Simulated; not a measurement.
# Irreducible k-points of a Γ-centred 8×8×8 mesh for cubic silicon carbide

## What is wanted

A band-structure run on zincblende silicon carbide solves the electronic problem once for each inequivalent k-point, so the cost of a ground-state run is close to proportional to their number. To plan computer time, the group needs that number for a Γ-centred 8×8×8 mesh on the two-atom cell. It also needs to know whether dividing the mesh by the order of the symmetry group is good enough.

## Which points count as the same

For each point operation $R$ of the crystal, $E_n(R\mathbf k)=E_n(\mathbf k)$. In a non-magnetic crystal, time reversal adds $E_n(-\mathbf k)=E_n(\mathbf k)$. Zincblende has no inversion centre, so this second relation is new and doubles the group. The group $G$ that acts on $\mathbf k$ is therefore the point group $P$ with inversion added. Points that differ by a reciprocal-lattice vector are identical, which is written $\equiv$ below.

A general point has $|G|$ different images. No point has more, so $N/|G|$ is a lower bound for a mesh of $N$ points. Points on axes, on mirror planes and at some places on the zone faces have fewer images, and the bound takes no account of them.

The exact number follows from counting all pairs $(R,\mathbf k)$ with $R\mathbf k\equiv\mathbf k$. If a point is left in place by $s$ operations, its set of equivalent points has $|G|/s$ members, each left in place by $s$ operations. Every such set thus contributes $|G|$ pairs, whatever its size. With $F(R)$ the number of mesh points that $R$ leaves in place, this gives Burnside's lemma:

$$N_{irr}=\frac{1}{|G|}\sum_R F(R)$$

No physical approximation enters beyond the assumed symmetry.

| quantity | symbol | value | unit | origin |
| --- | --- | --- | --- | --- |
| divisions along reciprocal vector 1 | $n_1$ | 8 | – | setting of the run |
| divisions along reciprocal vector 2 | $n_2$ | 8 | – | setting of the run |
| divisions along reciprocal vector 3 | $n_3$ | 8 | – | setting of the run |
| order of the point group | $∣P∣$ | 24 | – | from the space group |
| order of the group acting on k (point group with k → −k added) | $∣G∣$ | 48 | – | from the space group |
| mesh points with k ≡ −k | $F(I)$ | 8 | – | 2 for each even division and 1 for each odd one, multiplied |

## The rough division

$$N=n_1n_2n_3=8\times8\times8=512$$

$$\frac{N}{|G|}=\frac{512}{48}=10.7$$

## The fixed points

Take the cell vectors $\mathbf a_1=\tfrac a2(0,1,1)$, $\mathbf a_2=\tfrac a2(1,0,1)$, $\mathbf a_3=\tfrac a2(1,1,0)$, and label each mesh point by three integers from 0 to 7, $m_i=8\,\mathbf k\cdot\mathbf a_i/2\pi$. A point stays in place if its $m_i$ are unchanged modulo 8 when the $\mathbf a_i$ are transformed. One example of each kind of operation shows the count; all equations hold modulo 8.

- **Mirror** exchanging $x$ and $y$: $m_1=m_2$, with two free integers, gives 64 points. The mirror $x\to-x$ requires $m_1=m_2+m_3$ and also gives 64.
- **Twofold rotation**, the first mirror combined with inversion: $m_1=-m_2$ and $2m_3=0$ give $8\times2=16$. The rotation about $x$ requires $2m_1=0$ and $m_3=m_1+m_2$, again 16.
- **Fourfold rotation** about $z$: $m_1=m_2$ and $m_3=0$ give 8.
- **Inversion**: $2m_i=0$ for each $i$ gives $2\times2\times2=8$.
- **Threefold rotation** about $[111]$: $m_1=m_2=m_3$ gives 8.
- **Fourfold rotoinversion** about $z$: $m_2=-m_1$, $m_3=2m_1$ and $4m_1=0$ give 4. These are Γ, one X point and two W points; X and W return to themselves only modulo a reciprocal-lattice vector.
- **Threefold rotoinversion**: $m_1=m_2=m_3$ and $2m_1=0$ give 2, namely Γ and one L point.

operations of G on this mesh, gathered by kind and by the number of mesh points that each leaves in place (from the rotation matrices in the basis of the cell: F counts the solutions of (Rᵀ − 1)k = integer vector on the mesh):

| kind of operation | number of operations | fixed points F of each | product |
| --- | --- | --- | --- |
| identity | 1 | 512 | 512 |
| mirror | 9 | 64 | 576 |
| twofold rotation | 9 | 16 | 144 |
| fourfold rotation | 6 | 8 | 48 |
| inversion | 1 | 8 | 8 |
| threefold rotation | 8 | 8 | 64 |
| fourfold rotoinversion | 6 | 4 | 24 |
| threefold rotoinversion | 8 | 2 | 16 |

Adding the last column gives

$$\sum_R F(R)=1392$$

and therefore

$$N_{irr}=\frac{1392}{48}=29$$

## What the symmetry saves

The saving against the full mesh, and its share of the ideal factor $|G|$, are

$$\frac{N}{N_{irr}}=\frac{512}{29}=17.7,\qquad \eta=\frac{17.7}{48}=0.37$$

If time reversal were the only symmetry left, the points would pair up, except for those with $\mathbf k\equiv-\mathbf k$:

$$N_{TR}=\frac{N+F(I)}{2}=\frac{512+8}{2}=260$$

| step | symbol | value | unit |
| --- | --- | --- | --- |
| points in the mesh | $N$ | 512 | – |
| rough estimate | $N/∣G∣$ | 10.7 | – |
| sum of the products | $\sum_R F(R)$ | 1392 | – |
| irreducible k-points | $N_{irr}$ | 29 | – |
| saving against the full mesh | $N/N_{irr}$ | 17.7 | – |
| share of the ideal saving that is reached | $\eta$ | 0.37 | – |
| count with time reversal alone | $N_{TR}$ | 260 | – |

| quantity | estimate | reference | unit | estimate less reference |
| --- | --- | --- | --- | --- |
| irreducible k-points, against the number that the program reduced the mesh to | 29 | 29 (a) | – | 0 |
| rough estimate, against the same number | 10.7 | 29 (a) | – | −18.3 (−63 %) |

(a) Full calculation: unnamed code, DFT r2SCAN, scalar-relativistic, plane waves, PAW; PAW set soft_1.

## The answer and its doubt

The mesh has 29 inequivalent k-points. The reference is the number to which the unnamed program reduced the same mesh for an r2SCAN plane-wave run. It is a symmetry count as well, so the functional has no part in it. The agreement shows that the program found the whole group: the point $m=(4,3,2)$ lies off every axis and plane and has 48 distinct images, so a run that missed any operation would have split this set and reported more points.

The rough division falls 63 % short and would understate the computing time by a factor of nearly three. Most of the gap comes from the mirrors. Their nine planes contribute $576/48=12$ to the count, more than the 10.7 from the identity, and the remaining operations add about six. On a mesh this coarse, points on symmetry planes are too common to be treated as exceptions.

For the ideal crystal there is nothing left to improve in the count. A forecast in hours needs the measured time per k-point. Whether this mesh is dense enough is a separate matter, settled by repeating the run on denser meshes until the wanted property stops changing.

## What limits the number, and how it scales

The critical input is the symmetry. A displaced atom, a strain or an electric field removes operations from $G$, and the count can rise to 260, about nine times the cost. Magnetic order together with spin–orbit coupling can remove $\mathbf k\to-\mathbf k$ as well, and then up to all 512 points are needed. The hexagonal polytypes of silicon carbide have a different lattice and group and need their own count.

For the ideal cubic crystal with $n$ divisions along each vector, the identity fixes $n^3$ points and each of the nine mirrors $n^2$, while every other operation fixes at most a number proportional to $n$. Hence

$$N_{irr}=\frac{n^3+9n^2+\dots}{48}$$

where the dots stand for terms of order $n$ and below. Near $n=8$ the first two terms are of similar size and the count grows roughly as $n^2$. Only when $n$ is much larger than 9 does it approach $n^3/48$, and the rough division becomes a fair estimate.

Cost of the run (SCF, dense-mesh levels and bands, from a saved state, r2SCAN, SiC, 2 atoms, k-mesh 8×8×8, cutoff 500 eV, dense mesh 16×16×16): 1.5 s of wall time on 4 threads of Intel Xeon Platinum 8375C at 2.90GHz (Ice Lake), shared host. The earlier runs whose files it reads are not counted.

[Starting structures of one or more of these runs were taken from the Crystallography Open Database.]
